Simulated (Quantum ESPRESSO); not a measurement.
# Inequivalent k-points of a 12×12×12 mesh for zinc-blende ZnSe

The time for a ground-state calculation on a crystal is close to proportional to the number of k-points at which the electronic problem is solved. Symmetry makes many points of a regular mesh redundant. For zinc-blende ZnSe with a Γ-centred 12×12×12 mesh, how many points remain when the point group and time reversal have both been used?

| quantity | symbol | value | unit | origin |
| --- | --- | --- | --- | --- |
| divisions along reciprocal vector 1 | $n_1$ | 12 | – | setting of the run |
| divisions along reciprocal vector 2 | $n_2$ | 12 | – | setting of the run |
| divisions along reciprocal vector 3 | $n_3$ | 12 | – | setting of the run |
| order of the point group | $∣P∣$ | 24 | – | from the space group |
| order of the group acting on k (point group with k → −k added) | $∣G∣$ | 48 | – | from the space group |
| mesh points with k ≡ −k | $F(I)$ | 8 | – | 2 for each even division and 1 for each odd one, multiplied |

## A student's solution

*This solution contains a mistake.*

The mesh has

$$N=n_1n_2n_3=12\times12\times12=1728$$

points. ZnSe has 24 point operations and no inversion centre. Time reversal adds $\mathbf k\to-\mathbf k$, so the group acting on the mesh has 48 operations. Each k-point therefore has 48 equivalent copies, and

$$N_{irr}=\frac{N}{|G|}=\frac{1728}{48}=36.$$

## Tutor's comments: Γ has no copies

The group is right, but the sentence "each k-point has 48 equivalent copies" is not. Every operation leaves Γ where it is, so Γ stands for one mesh point only. The other 35 points could stand for at most 48 each, so the weights would fall short of 1728 by at least 47. That check exposes the error. The division happens to give a whole number here, so the result itself carries no warning.

What the division does give is a lower bound, $N/|G|=36.0$, because no set of equivalent points can have more than $|G|$ members.

## Which points are equivalent

For each point operation $R$ the bands obey $E_n(R\mathbf k)=E_n(\mathbf k)$. In a non-magnetic crystal time reversal gives $E_n(-\mathbf k)=E_n(\mathbf k)$ as well. Together these generate $G$, the point group with inversion added. Points that differ by a reciprocal-lattice vector are the same point, written below as $\equiv$.

A set of equivalent points is an orbit. If $|G_{\mathbf k}|$ operations leave $\mathbf k$ in place, its orbit has $|G|/|G_{\mathbf k}|$ members. Now count the pairs $(R,\mathbf k)$ with $R\mathbf k\equiv\mathbf k$. Taken operation by operation, there are $\sum_R F(R)$ of them, where $F(R)$ is the number of mesh points fixed by $R$. Taken point by point, each orbit contributes $|G|$. Equating the two gives Burnside's lemma:

$$N_{irr}=\frac{1}{|G|}\sum_R F(R).$$

## Fixed points on the mesh

In units of $2\pi/a$, with $a$ the cubic lattice parameter, the reciprocal vectors are $\mathbf b_1=(-1,1,1)$, $\mathbf b_2=(1,-1,1)$ and $\mathbf b_3=(1,1,-1)$. A mesh point is $\mathbf k=(m_1\mathbf b_1+m_2\mathbf b_2+m_3\mathbf b_3)/12$, with each $m_i$ running from 0 to 11.

A fourfold rotation about $z$ sends $\mathbf b_1\to-\mathbf b_3$, $\mathbf b_2\to\mathbf b_1+\mathbf b_2+\mathbf b_3$ and $\mathbf b_3\to-\mathbf b_2$. Applying it twice gives the twofold rotation. Exchanging $x$ and $y$ exchanges $\mathbf b_1$ and $\mathbf b_2$, and a threefold rotation about [111] permutes all three vectors. A sign change of $\mathbf k$ supplies the remaining kinds. The conditions for a fixed point, modulo 12, are:

- Mirror: $m_3\equiv m_1+m_2$ for $z\to-z$, or $m_1\equiv m_2$ for $x\leftrightarrow y$. Two integers stay free.
- Twofold rotation: $2m_3\equiv0$ with $m_1\equiv m_2-m_3$ for the $z$ axis, or with $m_1\equiv-m_2$ for a diagonal axis. One integer stays free, and $m_3$ is 0 or 6.
- Fourfold rotation: $m_1\equiv m_2$, $m_3\equiv0$.
- Threefold rotation: $m_1\equiv m_2\equiv m_3$.
- Inversion: $2m_i\equiv0$ for each $i$.
- Fourfold rotoinversion: $m_1\equiv-m_2$, $m_3\equiv2m_2$, $4m_2\equiv0$.
- Threefold rotoinversion: $m_1\equiv m_2\equiv m_3$, $2m_1\equiv0$.

For the twofold rotation about $z$, the solutions with $m_3=6$ lie on a line through X and W on the zone face. They return to themselves only modulo a reciprocal vector and are easily missed. Operations of the same kind about other equivalent axes fix equally many points.

operations of G on this mesh, gathered by kind and by the number of mesh points that each leaves in place (from the rotation matrices in the basis of the cell: F counts the solutions of (Rᵀ − 1)k = integer vector on the mesh):

| kind of operation | number of operations | fixed points F of each | product |
| --- | --- | --- | --- |
| identity | 1 | 1728 | 1728 |
| mirror | 9 | 144 | 1296 |
| twofold rotation | 9 | 24 | 216 |
| fourfold rotation | 6 | 12 | 72 |
| threefold rotation | 8 | 12 | 96 |
| inversion | 1 | 8 | 8 |
| fourfold rotoinversion | 6 | 4 | 24 |
| threefold rotoinversion | 8 | 2 | 16 |

## The count redone

Adding the last column gives

$$\sum_R F(R)=3456,$$

and therefore

$$N_{irr}=\frac{3456}{48}=72.$$

The identity alone contributes 1728, which is the student's whole numerator. The mirrors add 1296, three quarters of what was left out.

The saving against the full mesh is

$$\frac{N}{N_{irr}}=\frac{1728}{72}=24.0,$$

which is a share

$$\eta=\frac{24.0}{48}=0.50$$

of the ideal saving. That the saving equals the order of the point group is a coincidence of this mesh. It does not mean that time reversal is useless, and dividing by 24 would be no safer a rule than dividing by 48.

If distortion removed every point operation except the identity, time reversal alone would leave

$$N_{TR}=\frac{N+F(I)}{2}=\frac{1728+8}{2}=868$$

points. A displaced atom or a strain can move the cost towards this figure. If magnetic order also removes the equivalence of $\mathbf k$ and $-\mathbf k$, the limit is the full mesh.

## Against the program's own reduction

| quantity | estimate | reference | unit | estimate less reference |
| --- | --- | --- | --- | --- |
| irreducible k-points, against the number that the program reduced the mesh to | 72 | 72 (a) | – | 0 |
| rough estimate, against the same number | 36.0 | 72 (a) | – | −36.0 (−50 %) |

(a) Full calculation: Quantum ESPRESSO 7.5, DFT, PBE, plane waves, norm-conserving pseudopotentials.

The reference is the number of points to which a density-functional program reduced the same mesh; its starting structure came from the Crystallography Open Database. The exact count agrees with it. This confirms that the program recognised the full symmetry and that the fixed points were counted correctly. It says nothing about the accuracy of the computed energies, since the functional and the pseudopotentials do not enter the count.

The rough division is low by half. The cause is shown by the table: points on mirror planes, axes and special positions have short orbits.

## What limits the result

All the inputs are integers, so the answer has no numerical uncertainty. It is only as good as the assigned symmetry: 72 holds for undistorted, non-magnetic zinc-blende ZnSe.

The input that then sets the size of the result is the number of divisions $n$ along each reciprocal vector. With $n$ in place of 12, and $n$ a multiple of four, the conditions above give

$$N_{irr}=\frac{n^3+9n^2+32n+48}{48}.$$

The terms come, in that order, from the identity, the mirrors, the rotations, and the operations that fix only isolated points. Near $n=12$ the count grows roughly as $n^{2.4}$. Only for much denser meshes does the cubic term dominate, and the saving then approaches the full factor of 48.

Measured cost of this study's runs, whether or not they are used above (Quantum ESPRESSO's pw.x, PBE, ZnSe, 2 atoms, cutoff 104 Ry), all on 8 MPI ranks of Arm Neoverse V1, shared host:

| run | k-mesh | bands | wall time |
| --- | --- | --- | --- |
| SCF | 6×6×6 | – | 7.4 s |
| states at fixed density | 12×12×12 | 32 | 8.2 s |

Each time is that of one step. Some steps read the files of earlier runs, which need not all be listed here.
